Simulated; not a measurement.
# Charge state +1 of Pt_Li in LiF (Fm-3m), part 2 of 2

One charge state (+1) of a substitutional impurity in LiF (Fm-3m), run in a cell of 54 host atoms with 1 Li taken out and 1 Pt put in.

Plane-wave PAW DFT, PBEsol; relaxation and single points of a defect supercell at fixed charge in a uniform background.

So far: The starting structure; Geometry, PBEsol.

### Step 3. Levels and charges at this geometry

Level of this step: plane-wave PAW DFT, PBEsol; single point of a charged defect supercell on the structure relaxed with PBEsol; PAW set soft_1.

The relaxed structure is kept and the sampling changed to a 2×2×2 shifted mesh. This run also reports how far each state near the gap is spread, and the spin density at the nuclei.

The sampling is now a 2×2×2 shifted mesh.

qp1_M2.point/input.yaml reads:

```yaml
crystal:
  checkpoint: "../qp1_M2.relax.run"
  host: checkpoint
total_charge: 1
basis:
  ecutwfc: 420
  xc_grid: 2
hamiltonian:
  xc: pbesol
  pseudopotentials: { kind: paw, paw: { folder: soft_1 }, xc_functional: pbe }
kpoints:
  mp_grid: { grid: [2, 2, 2], shift: [0.5, 0.5, 0.5] }
magnetization:
  spin_polarized: true
  initial_magnetization: 2
  spin_locking: { lock_magnetization: hard }
scf:
  occupations: { method: fermi_dirac, width: 0.01 }
  max_iter: 100
output:
  forces: true
  eigenvalues: true
  charged_corrections:
    epsilon: 2.09
    static_epsilon: 9.46
    defect_position: [0.666667, 0.666667, 0.333333]
  eigenstates: { localisation: true }
  populations: true
  efg: {}
  band_densities: [{ bands: [v1, v1] }, { bands: [c1, c1] }]
  write_density: true
  write_potential: true
  volumetric_format: npy
checkpoint:
  read: "../qp1_M2.relax.run"
  write: "../qp1_M2.point.run"
  compress: false
  write_wavefunctions: false
  write_every: 100000
```

The run is started by

```sh
dft run input.yaml --threads 4 --pin off --max-ram 7536MiB --backend cpu --events-out ev --progress --plain --runs-dir out
```

Numbers of over 12 decimals in the logs are rounded to 6 here.

Log:

```text
[...]
crystal.checkpoint: the structure is that of <dir>, a `relax` run, at its step 5: its result, under pbesol at a charge of 1 e; 54 atoms read, 0 with a starting moment; crystal.structure_sha256 for this input is
Pt: output.efg is read without spin–orbit coupling, which moves field gradients at and beside such atoms by some per cent and up to a factor of two; PAW files take it under magnetization.noncollinear and magnetization.spin_orbit
[...]
Crystal: 54 atoms, lattice volume = 434.138 Å³
Basis set: ecut = 420 eV, 8441 PW (Γ), exchange–correlation on 120×120×120 points (8 copies of the dense FFT grid, shifted against one another)
Bands: 197, of which v1, the nominal top of the filled ones, is band 142 counted from 1 (141 counted from 0)
Symmetry: 1 space group operations
[...]
k-points: 4 of 8 (time reversal used)
[...]
Stability of the state it starts from, as read at its close in the collinear treatment: not read negative (Ritz values of 1 − χ₀K, real part plus size of imaginary part, from 1.1 to 1.2, by its mixing steps under no symmetry); [...]
Starting moments: Σ|m| = 2 μB on 54 of 54 sites; this step starts from the density that it was given
[...]
iter 1 solved again at ethr=6.86e-7 eV; its pass at ethr=3.10e-3 eV (dr2=1.95e-3 eV) is discarded
[...]
SCF iter   6: F=-39356.399483 eV  HF=-39356.399483 eV  |F-HF|=8.11e-9  |Δ(HF+E_count)|=   1.49e-7  Δρ=1.89e-6 (↑1.82e-6 ↓1.89e-6)  dr2=2.93e-8  dr2_m=1.04e-9  M=2.000 μB ∫|m|=2.085 μB  ethr=3.52e-11  ⟨swp⟩=15.9  Hψ=9961  notcnv=0
SCF 1 converged in 6 iterations: F = -39356.399483 eV  dr2 = 2.93e-8
[...]
SCF converged after 6 iterations
[...]
Magnetization: 2.0000 μB (143.0000 up, 141.0000 down)
Absolute magnetization: 2.0853 μB (∫|ρ↑−ρ↓|, with the PAW one-centre terms)
[...]
Per-site moments (μB) at R_I (Å): [(0.00174876, 0.786683), (0.000960016, 0.799830), (-8.411190139413504e-6, 0.825702), [... 51 left out ...]
Free energy (F): -39356.399483 eV
[...]
Internal energy: -39356.399483 eV  (E = F + TS)
E sigma→0 (E₀):  -39356.399483 eV
Fermi energy:    5.589510 (↑ 6.699071, ↓ 5.038073) eV
[...]
--- Forces (eV/Å), atoms counted from 1 ---
  atom   1  Li     0.00059037     0.00055525     0.00259402
  atom   2  F     -0.00233568    -0.00290457     0.00053519
  [... 6 atoms left out ...]
  atom   9  Li     0.00151917    -0.00067360    -0.00018561
  [... 18 atoms left out ...]
  atom  28  F      0.00071088     0.00051858    -0.00178965
  [... 3 atoms left out ...]
  atom  32  F      0.00063666    -0.00161645     0.00071959
  [... 1 atom left out ...]
  atom  34  F      0.00225046    -0.00041357    -0.00090609
  [... 9 atoms left out ...]
  atom  44  F     -0.00222408     0.00002445     0.00098997
  [... 1 atom left out ...]
  atom  46  F     -0.00070483     0.00117509    -0.00077847
  atom  47  Li     0.00007004    -0.00098783     0.00185542
  [... 2 atoms left out ...]
  atom  50  F     -0.00072179    -0.00037050     0.00177317
  atom  51  Pt    -0.00005473     0.00037235     0.00037339
  [... 1 atom left out ...]
  atom  53  Li    -0.00047602    -0.00048035    -0.00007242
  [... 1 atom left out ...]
  max |Σ_I F_I| component: 4.93e-7 eV/Å
--- PAW observables at the nuclei: V_zz in 10²¹ V/m², potentials from the cell's mean, atoms counted from 1 ---
  [... 16 lines on atoms farther from the defect left out ...]
  atom   9  Li V_zz =    +0.076760   η = 0.1469   by run symmetry: allowed
            electrostatic potential = -167.636469 V   contact ρ = 93.000658 e/Å³   contact ρ_s (e/Å³): all electrons -0.001486, valence -0.001489
  [... 36 lines on atoms farther from the defect left out ...]
  atom  28  F  V_zz =    +8.750015   η = 0.0003   by run symmetry: allowed
[...]
atom  32  F  V_zz =    +8.749603   η = 0.0004   by run symmetry: allowed
[...]
atom  34  F  V_zz =    +8.749947   η = 0.0003   by run symmetry: allowed
[...]
atom  44  F  V_zz =    +8.749791   η = 0.0003   by run symmetry: allowed
[...]
atom  46  F  V_zz =    +8.750179   η = 0.0003   by run symmetry: allowed
[...]
atom  47  Li V_zz =    +0.076735   η = 0.1443   by run symmetry: allowed
[...]
atom  50  F  V_zz =    +8.748963   η = 0.0003   by run symmetry: allowed
[...]
atom  51  Pt V_zz =    -0.003197   η = 0.9170   by run symmetry: allowed
[...]
atom  53  Li V_zz =    +0.076863   η = 0.1448   by run symmetry: allowed
[...]
--- Charged-cell corrections in eV (Makov–Payne, q = +1.000 e, ε = 2.090 of the electrons, 9.460 with the ions) ---
[...]
E_corr1          = +1.314032  (monopole, q²α_M/2εL)
  F Makov-Payne    = n/a  (the rows are of the electrons' constant alone; dft place-levels tells what screens the charge)
[...]
--- Band table (eV; the first three rows and the last of 8) ---
[...]
[... further k-points left out ...]
--- Löwdin populations: 54 sites ---
  site symbol       q [e]    m [muB]
     0     Li      2.2169     0.0009
     1      F      7.7181     0.0009
  [... 6 atoms left out ...]
     8     Li      2.2233    -0.0004
  [... 18 atoms left out ...]
    27      F      7.6169     0.0898
  [... 3 atoms left out ...]
    31      F      7.6169     0.0897
  [... 1 atom left out ...]
    33      F      7.6169     0.0897
  [... 9 atoms left out ...]
    43      F      7.6169     0.0897
  [... 1 atom left out ...]
    45      F      7.6169     0.0898
    46     Li      2.2233    -0.0004
  [... 2 atoms left out ...]
    49      F      7.6169     0.0897
    50     Pt     16.9417     1.4425
  [... 1 atom left out ...]
    52     Li      2.2233    -0.0004
  [... 1 atom left out ...]
  spilling = 0.005566 (of n_electrons = 284.000000)
--- Band densities, each state counted as filled ---
  window                                       electrons  max residual (eV)  cut levels
  bands: [v1, v1]                    1.000000 + 1.000000             2.0e-4           2
  bands: [c1, c1]                    1.000000 + 1.000000             2.0e-4           2
```

It took 58 s on 4 threads of Arm Neoverse V1, shared host; peak memory 2.1 GiB.

In the SCF lines HF is the Harris–Foulkes energy and dr2 the Hartree energy of the density residual, in eV; the loop may stop once dr2 is under the threshold and the program's other checks hold. Hψ counts applications of the Hamiltonian.

Under PBEsol at a 2×2×2 shifted mesh the largest force component on this structure is 0.00 eV/Å.

From eigenstates.tsv, first k-point; energies on the run's zero. The participation number counts the atoms that a state is spread over, of 54; bands count from 0.

```
spin  band  energy (eV)  occupation  participation  largest share on  share
down   135        1.698        1.00           17.0               F42   0.08
down   136        1.774        1.00           23.1               F52   0.06
down   137        1.774        1.00           23.1               F26   0.06
down   138        3.820        1.00            1.8              Pt51   0.74
down   139        3.821        1.00            1.8              Pt51   0.74
down   140        3.821        1.00            1.8              Pt51   0.74
down   141        6.255        0.00            2.1              Pt51   0.67
down   142        6.255        0.00            2.1              Pt51   0.67
down   143        8.726        0.00            8.6              Pt51   0.29
down   144       11.615        0.00           50.6              Pt51   0.04
down   145       12.073        0.00           46.1              Pt51   0.06
  up   137        1.768        1.00           22.4               F26   0.06
  up   138        3.299        1.00            1.9              Pt51   0.72
  up   139        3.301        1.00            1.9              Pt51   0.72
  up   140        3.301        1.00            1.9              Pt51   0.72
  up   141        4.950        1.00            2.4              Pt51   0.62
  up   142        4.950        1.00            2.4              Pt51   0.62
  up   143        8.432        0.00            7.8              Pt51   0.30
  up   144       11.585        0.00           50.4              Pt51   0.04
  up   145       12.041        0.00           45.6              Pt51   0.06
  up   146       12.131        0.00           25.1              Pt51   0.10
  up   147       12.132        0.00           25.1              Pt51   0.10
```

Under PBEsol at the first k-point of a 2×2×2 shifted mesh, the highest filled state is spin up, spread over 2 of 54 atoms, and the lowest empty one, 1.30 eV above it, is spin down, spread over 2 of 54 atoms.

Löwdin populations of the atoms near the centre, and their excess over far atoms of the same element, which can also hold differences between inequivalent host sites (the log counts sites from 0):

```
atom  distance from the centre (Å)  electrons  excess
Pt51                          0.00     16.942       -
 F46                          2.15      7.617  -0.101
 F28                          2.16      7.617  -0.101
 F44                          2.16      7.617  -0.101
 F34                          2.16      7.617  -0.101
 F50                          2.16      7.617  -0.101
 F32                          2.16      7.617  -0.101
Li47                          2.93      2.223   0.006
```

The largest moments in the atoms' spheres: Pt51 1.23, F46 0.08, F34 0.08, F44 0.08, F28 0.08, F32 0.08 μB.

Isotropic hyperfine couplings from the contact spin densities (Fermi contact term with core polarisation, no dipolar part), the largest:

```
atom  isotope  distance from the centre (Å)  contact spin density (e/Å³)  A (MHz)
Pt51    195Pt                          0.00                        -14.9  -1074.6
 F28      19F                          2.16                        0.759    236.6
 F50      19F                          2.16                        0.759    236.6
 F32      19F                          2.16                        0.759    236.6
 F34      19F                          2.16                        0.759    236.6
 F44      19F                          2.16                        0.759    236.6
 F46      19F                          2.15                        0.759    236.6
 F22      19F                          4.48                      0.00679      2.1
 F36      19F                          4.48                      0.00679      2.1
 F38      19F                          4.48                      0.00679      2.1
```

Spin density in the ac plane at fractional y = 0.667, through the centre, with atoms of Li and Pt within 0.45 Å of it.

Ten even steps from '0' (0.00 e/Å³) to '9' (0.49 e/Å³), each cell a mean:
```
000000000000000000000000
000000000000000000000000
000000000000000000000000
000000000000000000000000
000000000000000000000000
000000000000000000000000
000000000000000000000000
000000000000000000000000
000000000000000000000000
000000000000000000000000
000000000000000000000000
000000000000000000000000
000000000000001100000000
000000000000024431000000
000000000000027974100000
000000000000016997300000
000000000000003799410000
000000000000001467510000
000000000000000012200000
000000000000000000000000
000000000000000000000000
000000000000000000000000
000000000000000000000000
000000000000000000000000
```
Columns run along a (8.5 Å), rows up along c (8.5 Å). Atoms in or near the plane, at fractional coordinates: Li at (0.01, 0.99), Li at (0.01, 0.33), Li at (0.00, 0.67), Li at (0.33, 0.00), Li at (0.32, 0.33), Li at (0.32, 0.68), Li at (0.67, 0.99), Pt at (0.67, 0.33), Li at (0.67, 0.68).

Valence density in the ac plane at fractional y = 0.667, through the centre, with atoms of Li and Pt within 0.45 Å of it. It is the smooth field of the valence electrons, not physical close to the nuclei.

Ten steps, logarithmic in the rise over the least value, from '0' (0 e/Å³) to '9' (11 e/Å³), each cell a mean:
```
873000168610001787100005
552000014300000255100001
010000000000000000000000
000000000000000000000000
000000000000000000000000
000000231000001310000001
620000576100004773000036
860000588500003896100048
862000167500000576100016
331000002100000012000000
000001000000010000000100
000000000000122110000000
000000000001234431000000
000000110001357764200001
630000565001368997410026
972000588400258999631027
873000278500136999741004
342000024300014788742000
000000000000001356532100
000000000000000123321000
000000000000000001110000
000000120000000000000000
510000466100003540000025
861000489500004885000027
```
Columns run along a (8.5 Å), rows up along c (8.5 Å). Atoms in or near the plane, at fractional coordinates: Li at (0.01, 0.99), Li at (0.01, 0.33), Li at (0.00, 0.67), Li at (0.33, 0.00), Li at (0.32, 0.33), Li at (0.32, 0.68), Li at (0.67, 0.99), Pt at (0.67, 0.33), Li at (0.67, 0.68).

Electrostatic potential energy in the ac plane at fractional y = 0.667, through the centre, with atoms of Li and Pt within 0.45 Å of it. With pseudopotentials it is smooth inside the atoms' cores, unlike the true potential.

Ten even steps from '_' (-37 eV) to '@' (9 eV), each cell a mean:
```
..::**@@@@@@%%==::--##@@@@@@##--..--##@@@@@@%%==
++==**@@@@@@@@%%**++%%@@@@@@@@##++++##@@@@@@@@%%
%%%%%%@@@@@@@@@@@@%%@@@@@@@@@@@@%%%%%%@@@@@@@@@@
@@@@@@@@@@@@@@@@@@@@@@@@@@@@@@@@@@@@@@@@@@@@@@@@
@@@@@@@@@@@@@@@@@@@@@@@@@@@@@@@@@@@@@@@@@@@@@@@@
%%@@@@@@@@%%****%%@@@@@@@@@@##**##@@@@@@@@@@%%##
==##@@@@@@%%==::==##@@@@@@%%++::--**@@@@@@%%**--
..==%%@@@@%%++....++%%@@@@@@**::__==%%@@@@@@**::
..--##@@@@@@%%==::==%%@@@@@@%%++::--##@@@@@@%%==
**++##@@@@@@@@%%####%%@@@@@@@@%%##**%%@@@@@@@@%%
@@%%@@@@@@@@@@@@@@@@@@@@@@@@@@@@@@@@@@@@@@@@@@@@
@@@@@@@@@@@@@@@@@@@@@@@@@@@@@@@@@@@@@@@@@@@@@@@@
@@@@@@@@@@@@@@@@@@@@@@@@%%##****%%@@@@@@@@@@@@@@
%%@@@@@@@@%%####%%@@@@@@%%==____--##@@@@@@@@%%##
==##@@@@@@%%==--++%%@@@@%%--______..**@@@@@@**--
__--##@@@@%%==....++%%@@%%++________::%%@@@@##--
::::**@@@@@@##--::==%%@@@@##::________**@@@@%%++
**++##@@@@@@@@##++**%%@@@@@@##::______**@@@@@@%%
@@%%@@@@@@@@@@@@@@%%@@@@@@@@@@##==--==##@@@@@@@@
@@@@@@@@@@@@@@@@@@@@@@@@@@@@@@@@%%%%%%%%@@@@@@@@
@@@@@@@@@@@@@@@@@@@@@@@@@@@@@@@@@@@@@@@@@@@@@@@@
%%@@@@@@@@@@####%%@@@@@@@@@@%%%%%%@@@@@@@@@@%%%%
++%%@@@@@@%%++--==##@@@@@@%%**==**%%@@@@@@@@##==
..==%%@@@@@@**....==%%@@@@@@++....++%%@@@@@@##::
```
Columns run along a (8.5 Å; values clipped at the 3rd and 97th percentile), rows up along c (8.5 Å). Atoms in or near the plane, at fractional coordinates: Li at (0.01, 0.99), Li at (0.01, 0.33), Li at (0.00, 0.67), Li at (0.33, 0.00), Li at (0.32, 0.33), Li at (0.32, 0.68), Li at (0.67, 0.99), Pt at (0.67, 0.33), Li at (0.67, 0.68).

From the caveats of place-levels on the PBEsol run of this state at a 2×2×2 shifted mesh, each cut to its opening words:

- charge +1 (2 μB): its alignment with the host at atomic sites is doubtful: the cell is too small to show whether the defect's potential has decayed: take a larger one

### Step 4. Results

```json
{"charge": "+1", "total moment": "2.00 μB, locked in the input", "energy gained in the first finished relaxation of this state as set up": "2.35 eV, from the randomly displaced start", "largest displacement from the ideal sites": "0.15 Å", "neighbours of Pt51": "F 2.16, F 2.16, F 2.16, F 2.16, F 2.16, F 2.16 Å", "correction by place-levels, image charge and alignment (PBEsol)": "1.09 eV", "move of Pt51 off its site": "0.00 Å", "highest filled state at the first k-point": "spin up, spread over 2 of 54 atoms", "lowest empty state at the first k-point": "1.30 eV above it, spin down, spread over 2 of 54 atoms", "largest moment in an atom's sphere": "1.23 μB on Pt51", "largest contact hyperfine coupling": "-1075 MHz (195Pt, Pt51)"}
```

At charge +1 the cell relaxes by 2.35 eV from its start (a figure that depends in part on that start) in its first finished relaxation; after the last one (PBEsol) atoms stand up to 0.15 Å from the ideal sites; at the first k-point the highest filled state is spread over 2 of 54 atoms and the lowest empty one lies 1.30 eV above it. place-levels (PBEsol) holds charge +1 at 2 μB (lowest) and 0 μB (0.01 eV over the lowest), and puts (+1/0) at 4.19 eV above the valence top, with a gap of 9.06 eV. The energy fell by 2.355 eV from the randomly displaced start; against the sites as typed, F28 ends farthest off, by 0.15 Å, once the mean shift is taken out. Against a neutral run at the same places, place-levels reads the difference in charge as narrow (0.98 Å where it is widest against the cell, wide from 1.20 Å); the carrier so read can be that of either run. Keep in mind: the images are only 8.5 Å apart; PBEsol makes the gap too small and tends to spread out bound carriers; spin–orbit coupling, which can matter with heavy atoms, is left out.

[Logs are printed without paths, hosts, clocks, repeated set-up lines and the standing remarks that a program may print on its own settings, such as how far it seeks lower states.]

[Hosts, paths, dates, database ids (printed as entryN), source tags and the programs' standing remarks are cut or masked in the printed files.]

[A defect's name tells the site on which it was built; relaxed atoms can leave that site.]

[For some hosts the program warned that the k-mesh of the response run may be too coarse for force constants and the static dielectric constant; such warnings are not shown here.]
